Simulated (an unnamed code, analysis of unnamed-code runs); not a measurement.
# BeH2 (Ibam): V_H (site 1), q = 0

One charge state (0) of a vacancy in BeH2 (Ibam), run in a cell of 72 host atoms with 1 H taken out.

Calculated with the unnamed code; plane-wave PAW DFT, PBEsol; relaxation and single points of a defect supercell.

## Step 1: The structure

The cell holds 71 atoms: 24 Be and 47 H. Cell: a = 11.555 Å, b = 8.530 Å, c = 9.625 Å, α = 78.8°, β = 46.4°, γ = 54.8°. It derives from BeH2 (space group Ibam). Nearest the centre at fractional (0.751, 0.403, 0.338): Be12 at 1.43 Å, Be4 at 1.44 Å, H32 at 2.13 Å, H39 at 2.32 Å, H52 at 2.33 Å, H48 at 2.38 Å, H68 at 2.41 Å, H60 at 2.48 Å.

Screening for the image-charge correction: ε∞ = (3.63, 3.74, 3.59), ε0 = (4.37, 5.16, 5.26), from a response run on this crystal (DFPT, PBEsol) at that run's own cell.

The cell's shortest repeat is 8.0 Å.

The total moment is held at 1 μB.

## Step 2: Geometry, PBEsol

Each atom starts 0.03 Å or so off its site in a random direction. Forces are taken at the zone centre alone. The electron count is odd, so at least one spin is unpaired; this run locks the moment at 1 μB.

q0_M1.relax_smeared/input.yaml

```yaml
crystal:
  lattice:
    - [0.0, 8.75735955, 7.53777216]
    - [3.99332615, 0.0, 7.53777216]
    - [3.99332615, 8.75735955, 0.0]
  atoms:
    - { symbol: Be, position: [0.125, 0.625, 0.375] }
    - { symbol: Be, position: [0.375, 0.875, 0.625] }
    - { symbol: Be, position: [0.625, 0.125, 0.875] }
    - { symbol: Be, position: [0.875, 0.375, 0.125] }
    - { symbol: Be, position: [0.125, 0.625, 0.875] }
    - { symbol: Be, position: [0.375, 0.875, 0.125] }
    - { symbol: Be, position: [0.625, 0.125, 0.375] }
    - { symbol: Be, position: [0.875, 0.375, 0.625] }
    - { symbol: Be, position: [0.02468412, 0.47531588, 0.64340939] }
    - { symbol: Be, position: [0.27468412, 0.72531588, 0.89340939] }
    - { symbol: Be, position: [0.52468412, 0.97531588, 0.14340939] }
    - { symbol: Be, position: [0.77468412, 0.22531588, 0.39340939] }
    - { symbol: Be, position: [0.14340939, 0.35659061, 0.02468412] }
    - { symbol: Be, position: [0.39340939, 0.60659061, 0.27468412] }
    - { symbol: Be, position: [0.64340939, 0.85659061, 0.52468412] }
    - { symbol: Be, position: [0.89340939, 0.10659061, 0.77468412] }
    - { symbol: Be, position: [0.10659061, 0.89340939, 0.22531588] }
    - { symbol: Be, position: [0.35659061, 0.14340939, 0.47531588] }
    - { symbol: Be, position: [0.60659061, 0.39340939, 0.72531588] }
    - { symbol: Be, position: [0.85659061, 0.64340939, 0.97531588] }
    - { symbol: Be, position: [0.22531588, 0.77468412, 0.60659061] }
    - { symbol: Be, position: [0.47531588, 0.02468412, 0.85659061] }
    - { symbol: Be, position: [0.72531588, 0.27468412, 0.10659061] }
    - { symbol: Be, position: [0.97531588, 0.52468412, 0.35659061] }
    - { symbol: H, position: [0.16190418, 0.99209117, 0.24854513] }
    - { symbol: H, position: [0.41190418, 0.24209117, 0.49854513] }
    - { symbol: H, position: [0.66190418, 0.49209117, 0.74854513] }
    - { symbol: H, position: [0.91190418, 0.74209117, 0.99854513] }
    - { symbol: H, position: [0.00790883, 0.83809582, 0.40254049] }
    - { symbol: H, position: [0.25790883, 0.08809582, 0.65254049] }
    - { symbol: H, position: [0.50790883, 0.33809582, 0.90254049] }
    - { symbol: H, position: [0.75790883, 0.58809582, 0.15254049] }
    - { symbol: H, position: [0.24854513, 0.59745951, 0.66190418] }
    - { symbol: H, position: [0.49854513, 0.84745951, 0.91190418] }
    - { symbol: H, position: [0.74854513, 0.09745951, 0.16190418] }
    - { symbol: H, position: [0.99854513, 0.34745951, 0.41190418] }
    - { symbol: H, position: [0.09745951, 0.74854513, 0.99209117] }
    - { symbol: H, position: [0.34745951, 0.99854513, 0.24209117] }
    - { symbol: H, position: [0.59745951, 0.24854513, 0.49209117] }
    - { symbol: H, position: [0.84745951, 0.49854513, 0.74209117] }
    - { symbol: H, position: [0.21958051, 0.78041949, 0.46069034] }
    - { symbol: H, position: [0.46958051, 0.03041949, 0.71069034] }
    - { symbol: H, position: [0.71958051, 0.28041949, 0.96069034] }
    - { symbol: H, position: [0.96958051, 0.53041949, 0.21069034] }
    - { symbol: H, position: [0.21069034, 0.28930966, 0.46958051] }
    - { symbol: H, position: [0.46069034, 0.53930966, 0.71958051] }
    - { symbol: H, position: [0.71069034, 0.78930966, 0.96958051] }
    - { symbol: H, position: [0.96069034, 0.03930966, 0.21958051] }
    - { symbol: H, position: [0.03041949, 0.46958051, 0.78930966] }
    - { symbol: H, position: [0.28041949, 0.71958051, 0.03930966] }
    - { symbol: H, position: [0.53041949, 0.96958051, 0.28930966] }
    - { symbol: H, position: [0.78041949, 0.21958051, 0.53930966] }
    - { symbol: H, position: [0.03930966, 0.96069034, 0.78041949] }
    - { symbol: H, position: [0.28930966, 0.21069034, 0.03041949] }
    - { symbol: H, position: [0.53930966, 0.46069034, 0.28041949] }
    - { symbol: H, position: [0.78930966, 0.71069034, 0.53041949] }
    - { symbol: H, position: [0.15254049, 0.50145487, 0.25790883] }
    - { symbol: H, position: [0.40254049, 0.75145487, 0.50790883] }
    - { symbol: H, position: [0.65254049, 0.00145487, 0.75790883] }
    - { symbol: H, position: [0.90254049, 0.25145487, 0.00790883] }
    - { symbol: H, position: [0.00145487, 0.65254049, 0.58809582] }
    - { symbol: H, position: [0.25145487, 0.90254049, 0.83809582] }
    - { symbol: H, position: [0.50145487, 0.15254049, 0.08809582] }
    - { symbol: H, position: [0.75145487, 0.40254049, 0.33809582] }
    - { symbol: H, position: [0.24209117, 0.41190418, 0.84745951] }
    - { symbol: H, position: [0.49209117, 0.66190418, 0.09745951] }
    - { symbol: H, position: [0.74209117, 0.91190418, 0.34745951] }
    - { symbol: H, position: [0.99209117, 0.16190418, 0.59745951] }
    - { symbol: H, position: [0.08809582, 0.25790883, 0.00145487] }
    - { symbol: H, position: [0.33809582, 0.50790883, 0.25145487] }
    - { symbol: H, position: [0.58809582, 0.75790883, 0.50145487] }
    - { symbol: H, position: [0.83809582, 0.00790883, 0.75145487] }
  supercell: [1, 1, 1]
  defects: [{ vacancy: 63 }]
basis:
  ecutwfc: 420
  xc_grid: 2
hamiltonian:
  xc: pbesol
kpoints:
  mp_grid: { grid: [1, 1, 1] }
magnetization:
  spin_polarized: true
  initial_magnetization: 1
  spin_locking: { lock_magnetization: hard }
scf:
  occupations: { method: fermi_dirac, width: 0.01 }
  max_iter: 60
output:
  forces: true
  charged_corrections: { epsilon: [3.63, 3.74, 3.59], static_epsilon: [4.37, 5.16, 5.26] }
relax:
  f_tol: 0.01
  max_steps: 80
  random_displacement: { amplitude: 0.03, seed: 8 }
checkpoint:
  write: "../q0_M1.relax_smeared.run"
  compress: false
  write_wavefunctions: true
  write_every: 100000
```

Launch:

```console
$ dft run input.yaml --threads 4 --pin off --max-ram 7536MiB --backend cpu --events-out ev --progress --plain --runs-dir out
```

Numbers of over 12 decimals in the logs are rounded to 6 here.

What it wrote:

```text
[... repeated set-up lines and file paths are left out, and long positions are rounded to six places ...]
Engine: dft, x86_64-unknown-linux-gnu
Pseudopotentials: kind: paw
Pseudopotential: Be, paw, valence charge 2, recommended cutoff 420 eV (normal), Be.paw
Pseudopotential: H, paw, valence charge 1, recommended cutoff 420 eV (normal), H.paw
Functional definition: PBEsol
  exchange = pbesol_x
  correlation = pbesol_c
Crystal: 71 atoms, lattice volume = 527.207 Å³
Basis set: ecut = 420 eV, 10305 PW (Γ), exchange–correlation on 160×120×144 points (8 copies of the dense FFT grid, shifted against one another)
Bands: 119, of which v1, the nominal top of the filled ones, is band 48 counted from 1 (47 counted from 0)
Symmetry: 1 space group operations
k-points: 1
Non-local potential: Be, projectors of the file, l = 0: 2, l = 1: 2, l = 2: 1
Non-local potential: H, projectors of the file, l = 0: 2, l = 1: 1
PAW form: soft (Blöchl's): semilocal exchange-correlation on the pseudo side does not see the compensation charge
PAW frozen core: Be, regenerated for the run's functional, and the local potential with it (the file was generated under x = pbe(κ = 0.804, μ = 0.219515), c = pbe(β = 0.066725))
PAW one-centre angular grid: Be, 110 points (default); XC on 64 Gauss nodes
PAW one-centre angular grid: H, 110 points (default); XC on 64 Gauss nodes
Initial density: superposition of atomic densities (chi_scale 0.1, normalization cell, long waves kept (reshape's long-wave potential 0.02 eV rms))
Starting moments: Σ|m| = 1 μB on 71 of 71 sites
Initial wavefunctions: pseudopotential atomic-orbital guess
Functional: x = pbesol(κ = 0.804, μ = 0.123457), c = pbesol(β = 0.046)
SCF iter   1: F=—  HF=-2914.713391 eV  |F-HF|=—  |Δ(HF+E_count)|=         —  Δρ=4.39e-2 (↑4.25e-2 ↓4.39e-2)  dr2=3.38e1  dr2_m=9.76e-2  M=1.000 μB ∫|m|=1.018 μB  β_m=0.30  ethr=3.10e-3  ⟨swp⟩=7.0  Hψ=1434  notcnv=0  defer=38
preconditioner: auto → Resta (q_TF=auto, 2.050 Å⁻¹)  ε∞=2.6  [insulator: Δε(μ)=1.596 eV  Ē_g=12.327 eV  σ=0.010 eV  W_gap=1.00  n_scr=78 (ndim 8)  ℏωp=15.8 eV  f_vac=0.000  D(μ)=0.00/eV (n_scr^D=0)  ε∞_Penn≈2.6]
spin=Collinear: Resta preconditioning applied to the charge; magnetization (m = ρ↑ − ρ↓) channel mixes plain (no charge-response kernel on spin).
SCF iter   2: F=—  HF=-2908.869876 eV  |F-HF|=—  |Δ(HF+E_count)|=    5.84e0  Δρ=3.05e-2 (↑2.95e-2 ↓3.05e-2)  dr2=1.70e1  dr2_m=5.67e-2  M=1.000 μB ∫|m|=1.018 μB  β_m=0.65  ethr=3.10e-3  ⟨swp⟩=3.0  Hψ=367  notcnv=0  defer=115
SCF iter   3: F=—  HF=-2903.186727 eV  |F-HF|=—  |Δ(HF+E_count)|=    5.68e0  Δρ=2.19e-3 (↑2.19e-3 ↓2.08e-3)  dr2=6.06e-2  dr2_m=4.40e-4  M=1.000 μB ∫|m|=1.057 μB  β_m=0.82  ethr=3.10e-3  ⟨swp⟩=2.0  Hψ=292  notcnv=0  defer=121
SCF iter   4: F=—  HF=-2903.234277 eV  |F-HF|=—  |Δ(HF+E_count)|=   4.76e-2  Δρ=4.63e-4 (↑4.63e-4 ↓4.46e-4)  dr2=5.17e-3  dr2_m=2.67e-5  M=1.000 μB ∫|m|=1.063 μB  β_m=0.91  ethr=6.37e-5  ⟨swp⟩=2.5  Hψ=362  notcnv=0  defer=134
SCF iter   5: F=—  HF=-2903.240308 eV  |F-HF|=—  |Δ(HF+E_count)|=   6.03e-3  Δρ=6.66e-5 (↑6.45e-5 ↓6.66e-5)  dr2=1.19e-4  dr2_m=6.50e-7  M=1.000 μB ∫|m|=1.065 μB  β_m=0.91  ethr=5.44e-6  ⟨swp⟩=2.0  Hψ=208  notcnv=0  defer=134
SCF iter   6: F=—  HF=-2903.240483 eV  |F-HF|=—  |Δ(HF+E_count)|=   1.76e-4  Δρ=1.75e-5 (↑1.72e-5 ↓1.75e-5)  dr2=6.79e-6  dr2_m=7.39e-8  M=1.000 μB ∫|m|=1.065 μB  β_m=0.95  ethr=1.25e-7  ⟨swp⟩=2.0  Hψ=200  notcnv=0  defer=134
SCF iter   7: F=-2903.240497 eV  HF=-2903.240496 eV  |F-HF|=1.67e-7  |Δ(HF+E_count)|=   1.29e-5  Δρ=2.76e-6 (↑2.64e-6 ↓2.76e-6)  dr2=1.77e-7  dr2_m=1.47e-9  M=1.000 μB ∫|m|=1.065 μB  ethr=2.63e-9  ⟨swp⟩=4.0  Hψ=438  notcnv=0
SCF 1 converged in 7 iterations: F = -2903.240497 eV  dr2 = 1.77e-7
  greatest PAW one-centre occupation: 0.384 electrons in one spin orbital (limit 2), on the Be atom at site 3 (counted from 0), in its partial waves of l = 0
relax step   1: F+E_penalty+E_count = -2903.24049653 eV  Δ(F+E_penalty+E_count) = +0.000e0 eV  max|allowed force component| = 6.505e-1 eV/Å  Δτ_max = 0.0000 Å  (7 SCF iters, dr2 threshold 2.50e-6 eV, accepted)
[... the SCF cycles and remarks between the steps are left out from here to the last step ...]
relax step   2: F+E_penalty+E_count = -2903.53721894 eV  Δ(F+E_penalty+E_count) = -2.967e-1 eV  max|allowed force component| = 2.635e-1 eV/Å  Δτ_max = 0.0721 Å  (5 SCF iters, dr2 threshold 2.64e-5 eV, accepted)
relax step   3: F+E_penalty+E_count = -2903.61010354 eV  Δ(F+E_penalty+E_count) = -7.288e-2 eV  max|allowed force component| = 3.041e-2 eV/Å  Δτ_max = 0.1890 Å  (6 SCF iters, dr2 threshold 4.34e-6 eV, accepted)
relax step   4: F+E_penalty+E_count = -2903.61240112 eV  Δ(F+E_penalty+E_count) = -2.298e-3 eV  max|allowed force component| = 2.554e-2 eV/Å  Δτ_max = 0.0528 Å  (6 SCF iters, accepted)
SCF iter   1: F=—  HF=-2903.613550 eV  |F-HF|=—  |Δ(HF+E_count)|=         —  Δρ=4.42e-4 (↑4.13e-4 ↓4.42e-4)  dr2=2.39e-3  dr2_m=1.20e-5  M=1.000 μB ∫|m|=1.071 μB  β_m=0.30  ethr=2.85e-5  ⟨swp⟩=5.5  Hψ=670  notcnv=0  defer=135
SCF iter   2: F=—  HF=-2903.613272 eV  |F-HF|=—  |Δ(HF+E_count)|=   2.78e-4  Δρ=3.15e-4 (↑2.93e-4 ↓3.15e-4)  dr2=1.20e-3  dr2_m=7.19e-6  M=1.000 μB ∫|m|=1.072 μB  β_m=0.65  ethr=2.52e-6  ⟨swp⟩=1.0  Hψ=274  notcnv=0  defer=135
SCF iter   3: F=—  HF=-2903.613004 eV  |F-HF|=—  |Δ(HF+E_count)|=   2.68e-4  Δρ=1.18e-5 (↑1.18e-5 ↓9.20e-6)  dr2=1.86e-6  dr2_m=1.54e-7  M=1.000 μB ∫|m|=1.072 μB  β_m=0.73  ethr=1.27e-6  ⟨swp⟩=2.5  Hψ=186  notcnv=0  defer=135
SCF iter   4: F=—  HF=-2903.613057 eV  |F-HF|=—  |Δ(HF+E_count)|=   5.30e-5  Δρ=3.86e-6 (↑3.86e-6 ↓3.21e-6)  dr2=1.65e-7  dr2_m=2.04e-8  M=1.000 μB ∫|m|=1.072 μB  β_m=0.86  ethr=1.05e-10  ⟨swp⟩=4.0  Hψ=519  notcnv=0
iter 5 did not close the SCF: its close was put off for a magnetic moment that had not settled (scf_convergence_deferred on its scf_iter line)
SCF iter   5: F=-2903.613057 eV  HF=-2903.613057 eV  |F-HF|=5.29e-9  |Δ(HF+E_count)|=   1.64e-7  Δρ=5.76e-7 (↑5.35e-7 ↓5.76e-7)  dr2=5.52e-9  dr2_m=5.68e-10  M=1.000 μB ∫|m|=1.072 μB  β_m=0.92  ethr=1.05e-10  ⟨swp⟩=3.0  Hψ=436  notcnv=0
SCF iter   6: F=-2903.613057 eV  HF=-2903.613057 eV  |F-HF|=2.34e-10  |Δ(HF+E_count)|=   6.81e-9  Δρ=1.21e-7 (↑1.21e-7 ↓9.74e-8)  dr2=2.66e-10  dr2_m=1.89e-11  M=1.000 μB ∫|m|=1.072 μB  ethr=5.81e-12  ⟨swp⟩=1.0  Hψ=444  notcnv=0
SCF 5 converged in 6 iterations: F = -2903.613057 eV  dr2 = 2.66e-10
relax step   5: F+E_penalty+E_count = -2903.61305719 eV  Δ(F+E_penalty+E_count) = -6.561e-4 eV  max|allowed force component| = 5.249e-3 eV/Å  Δτ_max = 0.0162 Å  (6 SCF iters, accepted)
NSCF: frozen V_eff on 1 k-points
the band table was solved once a step of the walk had ended and its energy, with any forces and stress, was formed, with the checks that follow a solve (1343 applications of the Hamiltonian). They found nothing against the state; [...]
SCF converged after 6 iterations
Stability checked in part: among states of this total moment the steps that led to this state did not find it unstable. No probe was made; neither looks for a lower state of another moment (fixed_total_moment; see scf.lower_state_search)
Magnetization: 1.0000 μB (48.0000 up, 47.0000 down)
Absolute magnetization: 1.0726 μB (∫|ρ↑−ρ↓|, with the PAW one-centre terms)
Spin contamination: 0.0025 ħ² per cell (⟨S²⟩ above its minimum at these occupations)
Per-site moments (μB) at R_I (Å): [(0.00131939, 0.590586), (0.000302825, 0.590904), (0.00018037, 0.589914), [... 68 left out ...]
Free energy (F): -2903.613057 eV
Harris-Foulkes:  -2903.613057 eV  (|F-HF|=2.34e-10)
Internal energy: -2903.613057 eV  (E = F + TS)
E sigma→0 (E₀):  -2903.613057 eV
Fermi energy:    2.019805 (↑ 2.636880, ↓ 0.853313) eV
--- Per-component energies (eV) ---
  E_band       = -329.854969
  E_kinetic    = 1127.601137
  E_local      = -1026.868768  (includes V_loc(G=0)·N_el)
  E_nonlocal   = 183.742877
  E_hartree    = 237.230930
  E_xc         = -874.460263
  E_vxc        = -1024.780305  (∫ρ·V_xc dr)
  E_paw        = -1398.077110  (= ΣΔE_a)
  E_vpaw       = -63.950552  (= ΣTr[D̂ρ^β])
  E_aug_tail   = -0.061221  (compensation charges beyond the density's cutoff)
  E_ewald      = -1152.949392
  E_core_change = 0.228752  (= ΣΔE_core)
  E_smearing   = -0.000000  (= −TS)
  E_closure    = 0.000000  (closes the sum)
  Σ components = -2903.613057   (vs F -2903.613057, Δ=0.00e0)
--- Forces (eV/Å), atoms counted from 1 ---
  atom   1  Be    -0.00033210    -0.00109063     0.00068368
  atom   2  Be     0.00197883     0.00022651     0.00140906
  [... 1 atom left out ...]
  atom   4  Be     0.00150663     0.00524894    -0.00346612
  [... 7 atoms left out ...]
  atom  12  Be     0.00397447    -0.00331119     0.00215783
  [... 19 atoms left out ...]
  atom  32  H     -0.00163731     0.00100592    -0.00070052
  [... 6 atoms left out ...]
  atom  39  H     -0.00063586     0.00136619    -0.00480052
  [... 6 atoms left out ...]
  atom  46  H      0.00142886     0.00211132    -0.00078866
  [... 1 atom left out ...]
  atom  48  H      0.00109468    -0.00009758    -0.00061407
  [... 3 atoms left out ...]
  atom  52  H      0.00028238     0.00096370    -0.00019353
  [... 7 atoms left out ...]
  atom  60  H     -0.00104818    -0.00009034     0.00229822
  [... 7 atoms left out ...]
  atom  68  H     -0.00231504    -0.00224818     0.00351902
  [... 1 atom left out ...]
  atom  70  H     -0.00101090     0.00013874     0.00123673
  [... 1 atom left out ...]
  max |Σ_I F_I| component: 4.28e-6 eV/Å
--- Band table (eV) ---
  k-point 0 ↑: bands = ["-8.1269", "-6.7192", "-6.6070", "-6.5652", [... 111 left out ...] "12.3430", "12.3635", "12.4029", "12.4865"]
  k-point 0 ↓: bands = ["-8.0988", "-6.6957", "-6.5893", "-6.5375", [... 111 left out ...] "12.3862", "12.3914", "12.4554", "12.5875"]
--- Relaxed structure (5 steps of the walk, 5 accepted, 0 SCFs on fresh bases) ---
  F+E_penalty+E_count = -2903.61305719 eV   max|allowed force component| = 5.249e-3 eV/Å
  atoms:
    - { symbol: Be, position: [0.126018, 0.624094, 0.375742] }
    - { symbol: Be, position: [0.375249, 0.873225, 0.625636] }
    [... 1 atom left out ...]
    - { symbol: Be, position: [0.877621, 0.370154, 0.116486] }
    [... 7 atoms left out ...]
    - { symbol: Be, position: [0.781366, 0.218253, 0.382832] }
    [... 19 atoms left out ...]
    - { symbol: H, position: [0.759867, 0.585634, 0.157862] }
    [... 6 atoms left out ...]
    - { symbol: H, position: [0.600661, 0.242817, 0.496012] }
    [... 6 atoms left out ...]
    - { symbol: H, position: [0.463930, 0.542525, 0.713780] }
    [... 1 atom left out ...]
    - { symbol: H, position: [0.967505, 0.035083, 0.213006] }
    [... 3 atoms left out ...]
    - { symbol: H, position: [0.792067, 0.241143, 0.516436] }
    [... 7 atoms left out ...]
    - { symbol: H, position: [0.905151, 0.258042, -0.009156] }
    [... 7 atoms left out ...]
    - { symbol: H, position: [0.082882, 0.251931, 0.017017] }
    [... 1 atom left out ...]
    - { symbol: H, position: [0.587528, 0.755578, 0.505167] }
    [... 1 atom left out ...]
```

Wall time 8.8 s (4 threads of AMD EPYC 9R45, shared host); peak memory 0.93 GiB.

The steps of the relaxation:

| step | energy less that of the first step (eV) | largest force component (eV/Å) |
| --- | --- | --- |
| 1 | 0.0000 | 0.6505 |
| 2 | -0.2967 | 0.2635 |
| 3 | -0.3696 | 0.0304 |
| 4 | -0.3719 | 0.0255 |
| 5 | -0.3726 | 0.0052 |

The atoms that moved most (Å, from the sites as typed, ahead of the random displacement, the mean shift of all atoms taken out):

| atom | dx | dy | dz | length |
| --- | --- | --- | --- | --- |
| H52 | -0.002 | -0.100 | 0.252 | 0.271 |
| H60 | -0.038 | -0.128 | 0.071 | 0.151 |
| H68 | 0.042 | 0.089 | -0.083 | 0.129 |
| H31 | -0.088 | -0.087 | 0.008 | 0.124 |
| H43 | 0.008 | 0.026 | -0.076 | 0.081 |
| Be19 | -0.042 | -0.039 | 0.051 | 0.077 |
| Be12 | -0.067 | -0.035 | -0.001 | 0.076 |
| Be4 | -0.050 | -0.053 | -0.015 | 0.074 |

The largest force component ends at 0.0052 eV/Å, within the tolerance of 0.01 eV/Å. The energy fell by 0.37 eV, counted from the randomly displaced start.

The atoms nearest to the centre after the run:

| atom | distance (Å) |
| --- | --- |
| Be12 | 1.446 |
| Be4 | 1.492 |
| H32 | 2.085 |
| H52 | 2.124 |
| H68 | 2.327 |
| H39 | 2.341 |
| H48 | 2.410 |
| H46 | 2.464 |
| H70 | 2.519 |

(Part 1 of 2 ends here.)

[Logs are printed without paths, hosts, clocks, repeated set-up lines and the standing remarks that a program may print on its own settings, such as how far it seeks lower states.]

[Hosts, paths, dates, database ids (printed as entryN), source tags and the programs' standing remarks are cut or masked in the printed files.]

[A defect's name tells the site on which it was built; relaxed atoms can leave that site.]

[For some hosts the program warned that the k-mesh of the response run may be too coarse for force constants and the static dielectric constant; such warnings are not shown here.]
